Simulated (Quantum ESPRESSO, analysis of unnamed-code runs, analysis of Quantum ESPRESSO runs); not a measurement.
**Ti on the Ga site in GaAs: charge-transition level against experiment (Quantum ESPRESSO)**

Aim: the charge-transition level of the Ti on the Ga site in GaAs, to be set beside the measurement. Set-up: PBEsol, GBRV 1.5 PBEsol, 32-site cell, PBEsol lattice, k: the single point 1/4 1/4 1/4 then 2x2x2 shifted, dielectric constants 10.9 and 12.9 (handbook). The model is a cell of 32 host atoms with 1 Ga taken out and 1 Ti put in. The level is the Fermi energy at which two charge states have equal formation energy, after a correction for the images of the charge. A local or semilocal functional is the cheapest first rung.

Measured beforehand: (+1/0) level below the conduction-band bottom: 0.9 eV, by DLTS; Ti(4+/3+) donor level, value from Fig. 2 (“Band-Edge Hydrostatic Deformation Potentials in III-V Semiconductors”, 1987, D. D. Nolte, W. Walukiewicz, and E. E. Haller). The runs below try to reproduce this.

Main program and level: Quantum ESPRESSO 7.5; Quantum ESPRESSO plane-wave DFT, PBEsol, GBRV 1.5 PBEsol potentials; relaxation of all atoms of a defect supercell.

Most raw output is cut from this account.

### 1. Starting point

The cell holds 32 atoms: 15 Ga, 1 Ti and 16 As. Its edges and angles: a = 9.794 Å, b = 9.794 Å, c = 9.794 Å, α = 109.5°, β = 109.5°, γ = 109.5°. It derives from GaAs (space group F-43m). Nearest the centre at fractional (0.250, 0.500, 0.250): Ti7 at 0.05 Å, As19 at 2.43 Å, As23 at 2.43 Å, As22 at 2.48 Å, As28 at 2.48 Å, Ga10 at 3.95 Å, Ga1 at 3.95 Å, Ga12 at 3.98 Å. The cell carries charge +1.

The host's primitive cell comes from a first run (Quantum ESPRESSO plane-wave DFT, PBEsol, GBRV 1.5 PBEsol potentials; relaxation of cell and atoms of a defect-free cell): vectors of 3.998, 3.998 and 3.998 Å. That is 22.60 Å³ an atom. The supercell is built on it.

### 2. Relaxation, charge +1

Every later number rests on the structure around the defect, so the atoms are relaxed at the host's lattice first.

File pw.in:

```
&CONTROL
  calculation = 'relax'
  prefix = 'pwscf'
  outdir = './tmp'
  pseudo_dir = './pseudo'
  tprnfor = .true.
  disk_io = 'low'
  nstep = 70
  forc_conv_thr = 0.00078
  etot_conv_thr = 0.0001
/
&SYSTEM
  ibrav = 0
  nat = 32
  ntyp = 3
  ecutwfc = 45
  ecutrho = 360
  nbnd = 192
  occupations = 'smearing'
  smearing = 'fd'
  degauss = 0.00073499
  tot_charge = 1
  nosym = .true.
/
&ELECTRONS
  conv_thr = 3d-08
  electron_maxstep = 100
  mixing_beta = 0.5
/
&IONS
  ion_dynamics = 'bfgs'
/
ATOMIC_SPECIES
Ga    69.7230 ga_pbesol_v1.4.uspp.F.UPF
Ti    47.8670 ti_pbesol_v1.4.uspp.F.UPF
As    74.9216 as_pbesol_v1.uspp.F.UPF
CELL_PARAMETERS angstrom
  -5.6543511318    5.6543511318   -5.6543511318
   5.6543511318    5.6543511318    5.6543511318
   5.6543511318   -5.6543511318   -5.6543511318
ATOMIC_POSITIONS crystal
Ga     0.0042412187    0.0058496367    0.0020551088
Ga     0.0009293356    0.2485499492    0.7451115418
Ga    -0.0024737417    0.4987686190    0.5034537865
Ga    -0.0032250346    0.7529994531    0.2494516020
Ga     0.2496667233    0.0022598651    0.7551981783
Ga     0.2453104497    0.2453899276    0.4942843894
Ti     0.2530546081    0.4982336999    0.2536234608
Ga     0.2482479057    0.7532775451   -0.0024381703
[... 20 atom lines left out ...]
As     0.7443847349   -0.0007128795   -0.0031787229
As     0.7540734740    0.2520888126    0.7481810875
As     0.7551201038    0.5018874145    0.5051968853
As     0.7455348217    0.7444473954    0.2483855783
K_POINTS crystal
1
0.25 0.25 0.25 1.0
```

Command:

```console
OMP_NUM_THREADS=1 mpirun -n 4 pw.x -in pw.in > pw.out
```

Wall time 28 min (4 MPI ranks of Arm Neoverse V1, shared host); peak memory 2.7 GiB; 1.9 h of CPU time.

Step by step:

```tsv
step	energy less that of the first step (eV)
0	0.0000
1	-0.2204
2	-0.3542
3	-0.3937
4	-0.3980
5	-0.4026
6	-0.4079
7	-0.4110
8	-0.4122
9	-0.4136
10	-0.4152
11	-0.4160
12	-0.4167
13	-0.4174
14	-0.4177
```

The atoms that moved most (Å):

```tsv
atom	dx	dy	dz	length
Ga1	-0.034	-0.057	0.026	0.072
Ga10	-0.045	0.020	-0.045	0.066
Ga12	0.060	-0.021	0.008	0.064
Ga6	0.046	0.004	-0.043	0.063
Ga11	-0.010	0.009	-0.060	0.061
As32	0.021	0.055	0.008	0.060
As23	0.020	0.004	0.054	0.058
Ga15	-0.029	0.002	0.049	0.057
```

The relaxed structure:

```xyz
32
Lattice="-5.6544 5.6544 -5.6544 5.6544 5.6544 5.6544 5.6544 -5.6544 -5.6544" Properties=species:S:1:pos:R:3 pbc="T T T"
Ga   -0.0136   -0.0119    0.0238
Ga    5.6403   -2.8435   -2.8067
Ga    5.6648   -0.0163   -0.0134
Ga    5.6697    2.8444    2.8480
Ga    2.8284   -2.8271   -5.6585
Ga    2.8410   -0.0165   -2.8378
Ti    2.8287    2.8264    0.0047
Ga    2.8477    5.6661    2.8493
Ga    0.0154    0.0122   -5.6339
Ga   -0.0101    2.8453   -2.8356
Ga   -0.0101    5.6680   -0.0099
Ga    5.6666    2.8086   -2.8348
Ga   -2.8246    2.8235   -5.6451
Ga   -2.8445    5.6392   -2.8094
Ga    2.8265    2.8263   -5.6466
Ga    2.8129    5.6722   -2.8380
As    4.2332   -4.2319   -4.2424
As    4.2336   -1.4231   -1.4049
As    4.2444    1.4109    1.4232
As    4.2391    4.2354    4.2572
As    1.4223   -1.4229   -4.2435
As    1.4116    1.4093   -1.4113
As    1.4126    4.2420    1.4228
As    7.0729    1.4149   -1.4055
As   -1.4132    1.4185   -4.2368
As   -1.4162    4.2398   -1.4062
As    4.2363    1.4153   -4.2427
As    4.2431    4.2448   -1.4129
As   -4.2375    4.2312   -4.2398
As    1.4186    1.4172   -7.0556
As    1.4187    4.2391   -4.2431
As    1.4195    7.0757   -1.4026
```

Neighbours of Ti7 at the end:

```tsv
atom	distance (Å)
As19	2.454
As23	2.454
As22	2.454
As28	2.454
Ga12	4.015
Ga3	4.016
Ga10	4.016
Ga11	4.017
Ga1	4.017
Ga9	4.017
Ga14	4.018
Ga8	4.019
Ga4	4.020
Ga6	4.020
Ga2	4.020
Ga16	4.022
```

From the first step to the last the energy fell by 0.418 eV, and the largest move was 0.07 Å (Ga1). Judged within 0.08 Å, the space group went from P1 to I-43m.

### 3. Single point, charge +1

The relaxed structure is kept, and the final numbers are taken at the final level and k-points.

This step: Quantum ESPRESSO plane-wave DFT, PBEsol, GBRV 1.5 PBEsol potentials; single point of a defect supercell.

File pw.in:

```
&CONTROL
  calculation = 'scf'
  prefix = 'pwscf'
  outdir = './tmp'
  pseudo_dir = './pseudo'
  tprnfor = .true.
  disk_io = 'low'
/
&SYSTEM
  ibrav = 0
  nat = 32
  ntyp = 3
  ecutwfc = 45
  ecutrho = 360
  nbnd = 192
  occupations = 'smearing'
  smearing = 'fd'
  degauss = 0.00073499
  tot_charge = 1
  nosym = .true.
/
&ELECTRONS
  conv_thr = 3d-08
  electron_maxstep = 100
  mixing_beta = 0.5
/
ATOMIC_SPECIES
Ga    69.7230 ga_pbesol_v1.4.uspp.F.UPF
Ti    47.8670 ti_pbesol_v1.4.uspp.F.UPF
As    74.9216 as_pbesol_v1.uspp.F.UPF
CELL_PARAMETERS angstrom
  -5.6543511318    5.6543511318   -5.6543511318
   5.6543511318    5.6543511318    5.6543511318
   5.6543511318   -5.6543511318   -5.6543511318
ATOMIC_POSITIONS crystal
Ga    -0.0031545632   -0.0022528540   -0.0033094346
Ga    -0.0032580161    0.2473075053    0.7469430656
Ga    -0.0002537749    0.4994828354    0.5021147905
[... 2 atom lines left out ...]
Ga     0.2494779500    0.2497632219    0.5021646660
Ti     0.2495138955    0.5000614741    0.2497157289
[... 1 atom line left out ...]
Ga     0.4992764294    0.0024412896    0.4995563821
Ga     0.5023462758    0.2507070691    0.2498555700
Ga     0.5020797764    0.5003176560   -0.0000172786
Ga     0.4990287888    0.7494402519    0.7517530216
[... 6 atom lines left out ...]
As    -0.0010899457    0.5000769662    0.2494674034
[... 2 atom lines left out ...]
As     0.2494193286    0.2494436463    0.2496166170
As     0.2492969627    0.5000271072   -0.0009000445
[... 4 atom lines left out ...]
As     0.5002909792    0.7505637403    0.5001478808
[... 3 atom lines left out ...]
As     0.7497148010    0.7512117177    0.2495501195
K_POINTS automatic
2 2 2 1 1 1
```

File pp_potential.in:

```
&INPUTPP
  prefix = 'pwscf'
  outdir = './tmp'
  filplot = 'potential.dat'
  plot_num = 11
/
&PLOT
  nfile = 1
  filepp(1) = 'potential.dat'
  iflag = 3
  output_format = 6
  fileout = 'potential.cube'
/
```

Command:

```console
OMP_NUM_THREADS=1 mpirun -n 4 pw.x -nk 2 -in pw.in > pw.out
OMP_NUM_THREADS=1 mpirun -n 4 pp.x -in pp_potential.in > pp_potential.out
```

Elapsed: 8.9 min, on 4 MPI ranks; peak memory 3.2 GiB.

### 4. Relaxation, charge 0

File pw.in:

```
&CONTROL
  calculation = 'relax'
  prefix = 'pwscf'
  outdir = './tmp'
  pseudo_dir = './pseudo'
  tprnfor = .true.
  disk_io = 'low'
  nstep = 70
  forc_conv_thr = 0.00078
  etot_conv_thr = 0.0001
/
&SYSTEM
  ibrav = 0
  nat = 32
  ntyp = 3
  ecutwfc = 45
  ecutrho = 360
  nbnd = 193
  occupations = 'smearing'
  smearing = 'fd'
  degauss = 0.00073499
  nspin = 2
  starting_magnetization(1) = 0.0263
  starting_magnetization(2) = 0.0417
  starting_magnetization(3) = 0.1
  tot_magnetization = 1
  nosym = .true.
/
&ELECTRONS
  conv_thr = 3d-08
  electron_maxstep = 100
  mixing_beta = 0.3
/
&IONS
  ion_dynamics = 'bfgs'
/
ATOMIC_SPECIES
Ga    69.7230 ga_pbesol_v1.4.uspp.F.UPF
Ti    47.8670 ti_pbesol_v1.4.uspp.F.UPF
As    74.9216 as_pbesol_v1.uspp.F.UPF
CELL_PARAMETERS angstrom
  -5.6543511318    5.6543511318   -5.6543511318
   5.6543511318    5.6543511318    5.6543511318
   5.6543511318   -5.6543511318   -5.6543511318
ATOMIC_POSITIONS crystal
Ga     0.0042412187    0.0058496367    0.0020551088
Ga     0.0009293356    0.2485499492    0.7451115418
[... 3 atom lines left out ...]
Ga     0.2453104497    0.2453899276    0.4942843894
Ti     0.2530546081    0.4982336999    0.2536234608
[... 1 atom line left out ...]
Ga     0.4943918223   -0.0015676707    0.4956746376
Ga     0.4966053210    0.2528499621    0.2498604146
Ga     0.4960227341    0.5004263886   -0.0043983844
Ga     0.5016471248    0.7460653288    0.7472050218
[... 3 atom lines left out ...]
Ga     0.7534259697    0.7495294139    0.4972432465
[... 2 atom lines left out ...]
As     0.0018629078    0.5024557735    0.2467827661
[... 2 atom lines left out ...]
As     0.2463666948    0.2439387523    0.2456507260
As     0.2537823936    0.4979068129    0.0021173114
[... 4 atom lines left out ...]
As     0.5060359289    0.7516205029    0.5027534573
[... 3 atom lines left out ...]
As     0.7455348217    0.7444473954    0.2483855783
K_POINTS crystal
1
0.25 0.25 0.25 1.0
```

Command:

```console
OMP_NUM_THREADS=1 mpirun -n 4 pw.x -in pw.in > pw.out
```

It took 81 min on 4 MPI ranks; peak memory 2.9 GiB; 5.4 h of CPU time.

Relaxation path:

```tsv
step	energy less that of the first step (eV)
0	0.0000
1	-0.2096
2	-0.3397
3	-0.3762
4	-0.3800
5	-0.3846
6	-0.3894
7	-0.3930
8	-0.3943
9	-0.3958
10	-0.3974
11	-0.3981
12	-0.3988
13	-0.3994
14	-0.3997
```

The atoms that moved most (Å):

```tsv
atom	dx	dy	dz	length
As23	0.015	0.010	0.069	0.071
As24	-0.048	0.018	0.038	0.063
Ga10	-0.043	-0.005	-0.045	0.063
Ga12	0.058	0.004	0.006	0.059
As19	0.025	-0.052	0.004	0.058
Ga1	-0.027	-0.050	0.008	0.057
As32	0.029	0.046	0.015	0.057
As25	-0.025	-0.041	-0.029	0.056
```

The relaxed structure:

```xyz
32
Lattice="-5.6544 5.6544 -5.6544 5.6544 5.6544 5.6544 5.6544 -5.6544 -5.6544" Properties=species:S:1:pos:R:3 pbc="T T T"
Ga   -0.0060   -0.0048    0.0057
Ga    5.6408   -2.8166   -2.8063
Ga    5.6584   -0.0094    0.0051
Ga    5.6696    2.8193    2.8500
Ga    2.8288   -2.8277   -5.6584
Ga    2.8140   -0.0175   -2.8384
Ti    2.8298    2.8258    0.0038
Ga    2.8224    5.6659    2.8494
Ga    0.0076    0.0057   -5.6520
Ga   -0.0090    2.8202   -2.8358
Ga   -0.0036    5.6612    0.0093
Ga    5.6651    2.8338   -2.8368
Ga   -2.8238    2.8232   -5.6452
Ga   -2.8200    5.6386   -2.8078
Ga    2.8273    2.8256   -5.6469
Ga    2.8373    5.6733   -2.8402
As    4.2433   -4.2235   -4.2490
As    4.2254   -1.4134   -1.3983
As    4.2506    1.4041    1.4390
As    4.2408    4.2376    4.2530
As    1.4126   -1.4313   -4.2506
As    1.4058    1.4028   -1.4263
As    1.4078    4.2479    1.4372
As    7.0635    1.4233   -1.3998
As   -1.4203    1.4102   -4.2425
As   -1.4068    4.2314   -1.3991
As    4.2365    1.4128   -4.2372
As    4.2482    4.2524   -1.4290
As   -4.2297    4.2396   -4.2465
As    1.4164    1.4161   -7.0602
As    1.4179    4.2398   -4.2388
As    1.4273    7.0665   -1.3955
```

Neighbours of Ti7 at the end:

```tsv
atom	distance (Å)
As22	2.469
As23	2.470
As19	2.470
As28	2.470
Ga3	4.005
Ga1	4.007
Ga9	4.007
Ga11	4.008
Ga12	4.013
Ga10	4.015
Ga14	4.019
Ga6	4.020
Ga8	4.020
Ga4	4.021
Ga2	4.022
Ga16	4.024
```

This step gave:

```yaml
total_moment: 1.0000 μB
integral_of_the_absolute_spin_density: 1.220 μB
```

First to last step the energy falls by 0.400 eV; the largest move, 0.07 Å, is that of As23. Judged within 0.08 Å, the space group went from P1 to I-43m.

### 5. Single point, charge 0

This step: Quantum ESPRESSO plane-wave DFT, PBEsol, GBRV 1.5 PBEsol potentials; single point of a defect supercell.

File pw.in:

```
&CONTROL
  calculation = 'scf'
  prefix = 'pwscf'
  outdir = './tmp'
  pseudo_dir = './pseudo'
  tprnfor = .true.
  disk_io = 'low'
/
&SYSTEM
  ibrav = 0
  nat = 32
  ntyp = 3
  ecutwfc = 45
  ecutrho = 360
  nbnd = 193
  occupations = 'smearing'
  smearing = 'fd'
  degauss = 0.00073499
  nspin = 2
  starting_magnetization(1) = 0.0263
  starting_magnetization(2) = 0.0417
  starting_magnetization(3) = 0.1
  tot_magnetization = 1
  nosym = .true.
/
&ELECTRONS
  conv_thr = 3d-08
  electron_maxstep = 100
  mixing_beta = 0.3
/
ATOMIC_SPECIES
Ga    69.7230 ga_pbesol_v1.4.uspp.F.UPF
Ti    47.8670 ti_pbesol_v1.4.uspp.F.UPF
As    74.9216 as_pbesol_v1.uspp.F.UPF
CELL_PARAMETERS angstrom
  -5.6543511318    5.6543511318   -5.6543511318
   5.6543511318    5.6543511318    5.6543511318
   5.6543511318   -5.6543511318   -5.6543511318
ATOMIC_POSITIONS crystal
Ga    -0.0009285528   -0.0009500030   -0.0010318895
Ga    -0.0009136200    0.2497322697    0.7469503157
Ga    -0.0012846457    0.4995272859    0.4999037398
[... 2 atom lines left out ...]
Ga     0.2494402302    0.2472811809    0.4998248652
Ti     0.2495445691    0.5001132565    0.2499035917
[... 1 atom line left out ...]
Ga     0.5002929822    0.0011776000    0.5004644698
Ga     0.5001472288    0.2485905207    0.2499687081
Ga     0.4997817795    0.5002848587   -0.0011402856
Ga     0.5014363780    0.7515407644    0.7517982596
[... 6 atom lines left out ...]
As    -0.0030891015    0.5000261074    0.2486178589
[... 2 atom lines left out ...]
As     0.2501640164    0.2483586400    0.2504352601
As     0.2485460463    0.5001220283   -0.0025991671
[... 4 atom lines left out ...]
As     0.5023960529    0.7516889631    0.5020194043
[... 3 atom lines left out ...]
As     0.7482741567    0.7510895915    0.2496158639
K_POINTS automatic
2 2 2 1 1 1
```

pp_potential.in is that of step 3.

Command:

```console
OMP_NUM_THREADS=1 mpirun -n 4 pw.x -nk 2 -in pw.in > pw.out
OMP_NUM_THREADS=1 mpirun -n 4 pp.x -in pp_potential.in > pp_potential.out
```

The job ended after 22 min (4 MPI ranks; peak memory 3.8 GiB; 86 min of CPU time).

Numbers from this step:

```
total moment                          : 1.000 μB
integral of the absolute spin density : 1.183 μB
```

### 6. Charge-transition levels

Analysis of the runs above: levels from Quantum ESPRESSO plane-wave DFT, PBEsol, GBRV 1.5 PBEsol potentials energies with an image-charge correction aligned at atomic sites (own code after Kumagai and Oba).

It gives:

- gap: 0.4483 eV

### 7. Outcome

```yaml
static_dielectric_constant_used: 12.9
band_gap_of_the_host: 0.45 eV
plus_1_over_0_level_below_the_conduction_band_bottom: 0.15 eV
```

What this shows: (+1/0) level below the conduction-band bottom: computed 0.15 eV, measured 0.9 eV; 0.75 eV shallower than the measurement. The level is counted in a gap of 0.45 eV, and the correction is screened by a dielectric constant of 12.9 from a handbook. Levels hang on the band edges, which semilocal functionals place too close together. The total moment is locked at the high-spin value, which doesn't force the spin onto the d shell; spin-orbit coupling, which lowers the gap of these hosts' heavier members, is left out. Limits: the total moment of each charge state is locked at an assumed value.

[Logs are printed without paths, hosts, clocks, repeated set-up lines and the standing remarks that a program may print on its own settings, such as how far it seeks lower states.]

[Hosts, paths, dates, database ids (printed as entryN), source tags and the programs' standing remarks are cut or masked in the printed files.]

[For some hosts the program warned that the k-mesh of the response run may be too coarse for force constants and the static dielectric constant; such warnings are not shown here.]
